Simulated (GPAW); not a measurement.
## SnO2 (Cassiterite): convergence and level of theory in optics

Settings are changed, step by step, from a base run on SnO2 (Cassiterite).

Calculated with GPAW 26.7.0; DFT, PBE, plane-wave PAW (GPAW data sets), scalar-relativistic, RPA, optical limit.

Report form: the programs' logs are mostly left out.

## 1. The structure

It takes space group P4_2/mnm (No. 136, tetragonal). Conventional cell: a = 4.738 Å, b = 4.738 Å, c = 3.187 Å, α = 90.00°, β = 90.00°, γ = 90.00°. Sn has 6 O at 2.05 to 2.06 Å nearest. Nearest to O lie 3 Sn at 2.05 to 2.06 Å. Farther neighbours and most contacts between anions are not listed.

## 2. Ground state

The self-consistent density comes first; it also tells whether there is a gap, which decides the occupations and the need for a Drude term.

This step: DFT, PBE, plane-wave PAW (GPAW data sets), scalar-relativistic, ground state (GPAW 26.7.0).

File gs.py:

```python
from ase import Atoms
from ase.dft.bandgap import bandgap
from gpaw import GPAW, PW, FermiDirac

atoms = Atoms(['Sn', 'Sn', 'O', 'O', 'O', 'O'],
              cell=[[4.738000000000, 0.000000000000, 0.000000000000],
                    [0.000000000000, 4.738000000000, 0.000000000000],
                    [0.000000000000, 0.000000000000, 3.186500000000]],
              scaled_positions=[[0.500000000000, 0.500000000000, 0.500000000000],
                                [0.000000000000, 0.000000000000, 0.000000000000],
                                [0.807100000000, 0.192900000000, 0.500000000000],
                                [0.692900000000, 0.692900000000, 0.000000000000],
                                [0.192900000000, 0.807100000000, 0.500000000000],
                                [0.307100000000, 0.307100000000, 0.000000000000]],
              pbc=[True, True, True])
atoms.calc = GPAW(mode=PW(500), xc='PBE', kpts={'size': (5, 5, 7), 'gamma': True},
                  occupations=FermiDirac(0.05), maxiter=150, txt='gs.txt')
print('energy (eV)', atoms.get_potential_energy())
print('Fermi level (eV)', atoms.calc.get_fermi_level())
print('valence electrons', atoms.calc.get_number_of_electrons())
print('gap (eV)', bandgap(atoms.calc, output=None)[0])
print('direct gap (eV)', bandgap(atoms.calc, direct=True, output=None)[0])
atoms.calc.write('gs.gpw')
```

The run is started by

```bash
OMP_NUM_THREADS=1 python gs.py
```

Run time: 41 s. Hardware: 1 thread of Arm Neoverse V1, shared host; peak memory 0.19 GiB.

Numbers from this step:

| Property | Result |
| --- | --- |
| energy | -37.05 eV |
| Fermi energy | 6.726 eV |
| gap on the k-mesh | 1.284 eV |
| direct gap on the mesh | 1.284 eV |
| electrons | 52 |

There is a gap, 1.28 eV on this mesh (points off the mesh can give less), so no carriers' term is needed.

## 3. Bands for the response

The response needs many more empty bands than the density does.

This step: DFT, PBE, plane-wave PAW (GPAW data sets), scalar-relativistic, bands at fixed density (GPAW 26.7.0).

File nscf.py:

```python
from ase.dft.bandgap import bandgap
from gpaw import GPAW, FermiDirac

calc = GPAW('gs.gpw').fixed_density(kpts={'size': (6, 6, 8), 'gamma': True}, nbands=57, convergence={'bands': 51},
                                    occupations=FermiDirac(0.001), txt='nscf.txt')
print('gap (eV)', bandgap(calc, output=None)[0])
print('direct gap (eV)', bandgap(calc, direct=True, output=None)[0])
print('top band over the Fermi level (eV)', min(calc.get_eigenvalues(kpt=k)[50] for k in range(len(calc.get_ibz_k_points()))) - calc.get_fermi_level())
calc.write('full.gpw', mode='all')
```

The run is started by

```bash
OMP_NUM_THREADS=1 python nscf.py
```

Elapsed: 2.4 min, on 1 thread; peak memory 0.3 GiB.

## 4. Dielectric function, RPA

Transitions between filled and empty bands, summed over the zone, give the optical response, so mesh, band count and broadening shape it.

The induced potential is part of this response.

This step: DFT, PBE, plane-wave PAW (GPAW data sets), scalar-relativistic, RPA, optical limit (GPAW 26.7.0).

File df.py:

```python
from gpaw.response.df import DielectricFunction

df = DielectricFunction('full.gpw', frequencies={'type': 'nonlinear', 'domega0': 0.03, 'omega2': 8},
                        ecut=30,
                        eta=0.1,
                        nbands=51,
                        txt='df.txt')
for direction in ['x', 'z']:
    df.get_dielectric_function(xc='RPA', direction=direction, filename=f'df_{direction}.csv')
```

The run is started by

```bash
OMP_NUM_THREADS=1 python df.py
```

Wall time 24 s (1 thread); peak memory 0.26 GiB.

Numbers from this step:

| Property | Result |
| --- | --- |
| electronic dielectric constant ε∞, mean over x, y and z (by symmetry where fewer were run) | 4.245 |

The Im ε has structure finer than the step of the table below, so its rows give means over 0.5 eV, whole bins alone (the curve runs from 0 to 24.7 eV). Peaks (eV: height): E ∥ x 2.06: 1.23, 3.38: 1.65, 6.44: 3.39, 6.87: 4.10, 9.75: 4.12, 14.22: 3.86; E ∥ z 4.20: 3.13, 6.39: 3.64, 7.85: 6.34, 8.83: 7.96, 14.49: 3.34.

Sum at mesh points, not converged in k; values under the direct gap are tails of Lorentzian lines. The Im ε by photon energy; means over each step:

```csv
photon energy (eV),E ∥ x,E ∥ z
0.5,0.0109,0.00696
1.0,0.0270,0.0149
1.5,0.0766,0.0252
2.0,0.621,0.0418
2.5,0.553,0.0823
3.0,1.02,0.465
3.5,1.40,1.13
4.0,1.14,1.53
4.5,1.25,1.46
5.0,1.50,1.84
5.5,1.71,2.21
6.0,2.28,2.89
6.5,3.09,3.14
7.0,3.90,3.34
7.5,3.00,4.58
8.0,2.50,5.62
8.5,2.13,6.43
9.0,3.29,7.31
9.5,3.92,4.60
10.0,3.89,4.30
10.5,3.21,3.64
11.0,2.82,2.48
11.5,2.45,2.10
12.0,2.44,2.12
12.5,2.26,1.75
13.0,2.52,2.07
13.5,2.94,2.74
14.0,3.75,2.98
14.5,3.53,2.98
15.0,2.73,2.25
15.5,2.49,2.27
16.0,2.10,2.35
16.5,2.04,1.81
17.0,1.76,2.14
17.5,1.67,1.72
18.0,1.44,1.48
18.5,1.11,1.26
19.0,1.11,1.09
19.5,1.04,0.852
20.0,0.853,0.950
20.5,0.806,0.774
21.0,0.958,0.755
21.5,0.848,0.608
22.0,0.978,0.629
22.5,0.792,0.634
23.0,0.788,0.542
23.5,0.835,0.648
24.0,0.695,0.616
```

## 5. Long-range kernel, α = 0.8 with scissors of 0.5 eV

The long-range kernel −α/q² adds an attraction of electron and hole with one typed parameter; it suits continuum excitons, not bound series.

This step: DFT, PBE, plane-wave PAW (GPAW data sets), scalar-relativistic, linear-response TDDFT with the long-range kernel, α = 0.8, optical limit (GPAW 26.7.0).

File df.py:

```python
from gpaw.response.df import DielectricFunction

df = DielectricFunction('full.gpw', frequencies={'type': 'nonlinear', 'domega0': 0.03, 'omega2': 8},
                        ecut=30,
                        eta=0.1,
                        nbands=51,
                        eshift=0.5,
                        txt='df.txt')
for direction in ['x']:
    df.get_dielectric_function(xc='LR0.8', direction=direction, filename=f'df_{direction}.csv')
```

The run is started by

```bash
OMP_NUM_THREADS=1 python df.py
```

Run time: 24 s. Hardware: 1 thread; peak memory 0.26 GiB.

Numbers from this step:

| Quantity | Value |
| --- | --- |
| electronic dielectric constant ε∞ along x | 4.629 |

The sum runs over mesh points 0.25 Å⁻¹ apart with no interpolation, so peaks are partly noise of the mesh and static values carry its error.

The Im ε has structure finer than the step of the table below, so its rows give means over 0.5 eV, whole bins alone (the curve runs from 0 to 24.7 eV). Peaks (eV: height): base run 2.06: 1.23, 3.38: 1.65, 6.44: 3.39, 6.87: 4.10, 9.75: 4.12, 14.22: 3.86; long-range kernel, α = 0.8 with scissors of 0.5 eV 2.55: 1.95, 3.22: 2.22, 3.89: 2.58, 6.87: 5.21, 7.32: 5.78, 9.89: 4.71, 14.40: 3.86.

The runs together. Im ε against photon energy; means over each step:

| photon energy (eV) | base run | long-range kernel, α = 0.8 with scissors of 0.5 eV |
| --- | --- | --- |
| 0.5 | 0.0109 | 0.0108 |
| 1.0 | 0.0270 | 0.0245 |
| 1.5 | 0.0766 | 0.0482 |
| 2.0 | 0.621 | 0.130 |
| 2.5 | 0.553 | 1.02 |
| 3.0 | 1.02 | 0.952 |
| 3.5 | 1.40 | 1.68 |
| 4.0 | 1.14 | 2.19 |
| 4.5 | 1.25 | 1.75 |
| 5.0 | 1.50 | 1.97 |
| 5.5 | 1.71 | 2.40 |
| 6.0 | 2.28 | 2.84 |
| 6.5 | 3.09 | 3.79 |
| 7.0 | 3.90 | 4.76 |
| 7.5 | 3.00 | 5.05 |
| 8.0 | 2.50 | 3.47 |
| 8.5 | 2.13 | 3.00 |
| 9.0 | 3.29 | 2.82 |
| 9.5 | 3.92 | 4.37 |
| 10.0 | 3.89 | 4.60 |
| 10.5 | 3.21 | 4.02 |
| 11.0 | 2.82 | 3.17 |
| 11.5 | 2.45 | 2.74 |
| 12.0 | 2.44 | 2.48 |
| 12.5 | 2.26 | 2.48 |
| 13.0 | 2.52 | 2.37 |
| 13.5 | 2.94 | 2.71 |
| 14.0 | 3.75 | 3.18 |
| 14.5 | 3.53 | 3.67 |
| 15.0 | 2.73 | 3.03 |
| 15.5 | 2.49 | 2.31 |
| 16.0 | 2.10 | 2.11 |
| 16.5 | 2.04 | 1.80 |
| 17.0 | 1.76 | 1.73 |
| 17.5 | 1.67 | 1.51 |
| 18.0 | 1.44 | 1.43 |
| 18.5 | 1.11 | 1.21 |
| 19.0 | 1.11 | 0.955 |
| 19.5 | 1.04 | 0.975 |
| 20.0 | 0.853 | 0.909 |
| 20.5 | 0.806 | 0.751 |
| 21.0 | 0.958 | 0.732 |
| 21.5 | 0.848 | 0.873 |
| 22.0 | 0.978 | 0.770 |
| 22.5 | 0.792 | 0.880 |
| 23.0 | 0.788 | 0.708 |
| 23.5 | 0.835 | 0.714 |
| 24.0 | 0.695 | 0.748 |

ε∞ along x goes from 4.15 to 4.63, at about the same cost with the bands' step included (this step alone took 24 s, against 24 s). Kernel and scissors change together here, so their effects are mixed. The two runs hold different numbers of directions, so their times don't compare closely.

## 6. Scissors of 2 eV

A scissors shift moves all empty bands up rigidly, as a cheap stand-in for the quasiparticle correction.

This step: DFT, PBE, plane-wave PAW (GPAW data sets), scalar-relativistic, RPA, optical limit (GPAW 26.7.0).

File df.py:

```python
from gpaw.response.df import DielectricFunction

df = DielectricFunction('full.gpw', frequencies={'type': 'nonlinear', 'domega0': 0.03, 'omega2': 8},
                        ecut=30,
                        eta=0.1,
                        nbands=51,
                        eshift=2,
                        txt='df.txt')
for direction in ['x']:
    df.get_dielectric_function(xc='RPA', direction=direction, filename=f'df_{direction}.csv')
```

The run is started by

```bash
OMP_NUM_THREADS=1 python df.py
```

The job ended after 24 s (1 thread; peak memory 0.26 GiB).

Numbers from this step:

| Property | Result |
| --- | --- |
| electronic dielectric constant ε∞ along x | 3.492 |

The sum runs over mesh points 0.25 Å⁻¹ apart with no interpolation, so peaks are partly noise of the mesh and static values carry its error.

The Im ε has structure finer than the step of the table below, so its rows give means over 0.5 eV, whole bins alone (the curve runs from 0 to 24.7 eV). Peaks (eV: height): base run 2.06: 1.23, 3.38: 1.65, 6.44: 3.39, 6.87: 4.10, 9.75: 4.12, 14.22: 3.86; scissors of 2 eV 4.07: 1.19, 5.42: 1.67, 8.45: 3.36, 8.89: 4.07, 11.79: 4.12, 16.23: 3.87.

The runs together. Table of Im ε by photon energy; means over each step:

```
photon energy (eV)  base run  scissors of 2 eV
               0.5    0.0109           0.00304
               1.0    0.0270           0.00632
               1.5    0.0766            0.0102
               2.0     0.621            0.0151
               2.5     0.553            0.0225
               3.0      1.02            0.0363
               3.5      1.40            0.0846
               4.0      1.14             0.626
               4.5      1.25             0.558
               5.0      1.50              1.03
               5.5      1.71              1.40
               6.0      2.28              1.14
               6.5      3.09              1.25
               7.0      3.90              1.50
               7.5      3.00              1.71
               8.0      2.50              2.28
               8.5      2.13              3.09
               9.0      3.29              3.90
               9.5      3.92              3.01
              10.0      3.89              2.51
              10.5      3.21              2.14
              11.0      2.82              3.30
              11.5      2.45              3.93
              12.0      2.44              3.90
              12.5      2.26              3.22
              13.0      2.52              2.84
              13.5      2.94              2.45
              14.0      3.75              2.44
              14.5      3.53              2.27
              15.0      2.73              2.52
              15.5      2.49              2.95
              16.0      2.10              3.76
              16.5      2.04              3.53
              17.0      1.76              2.74
              17.5      1.67              2.50
              18.0      1.44              2.11
              18.5      1.11              2.05
              19.0      1.11              1.77
              19.5      1.04              1.68
              20.0     0.853              1.45
              20.5     0.806              1.11
              21.0     0.958              1.11
              21.5     0.848              1.05
              22.0     0.978             0.852
              22.5     0.792             0.811
              23.0     0.788             0.958
              23.5     0.835             0.857
              24.0     0.695             0.977
```

ε∞ along x goes from 4.15 to 3.49, at about the same cost with the bands' step included (this step alone took 24 s, against 24 s). The two runs hold different numbers of directions, so their times don't compare closely.

## 7. Bootstrap kernel with scissors of 1 eV

A long-range kernel whose strength is iterated with ε.

This step: DFT, PBE, plane-wave PAW (GPAW data sets), scalar-relativistic, linear-response TDDFT with the bootstrap kernel, optical limit (GPAW 26.7.0).

File df.py:

```python
from gpaw.response.df import DielectricFunction

df = DielectricFunction('full.gpw', frequencies={'type': 'nonlinear', 'domega0': 0.03, 'omega2': 8},
                        ecut=30,
                        eta=0.1,
                        nbands=51,
                        eshift=1,
                        txt='df.txt')
for direction in ['x']:
    df.get_dielectric_function(xc='Bootstrap', direction=direction, filename=f'df_{direction}.csv')
```

The run is started by

```bash
OMP_NUM_THREADS=1 python df.py
```

The job ended after 24 s (1 thread; peak memory 0.26 GiB).

Read-outs, printed or worked out from the files:

| Quantity | Value |
| --- | --- |
| electronic dielectric constant ε∞ along x | 4.534 |

The sum runs over mesh points 0.25 Å⁻¹ apart with no interpolation, so peaks are partly noise of the mesh and static values carry its error.

(Continued in part 2 of 2.)

[Machine, clock and banner lines and Python warnings are left out of the logs.]

[Logs are printed without paths, hosts, clocks, repeated set-up lines and the standing remarks that a program may print on its own settings, such as how far it seeks lower states.]

[Hosts, paths, dates, database ids (printed as entryN), source tags and the programs' standing remarks are cut or masked in the printed files.]
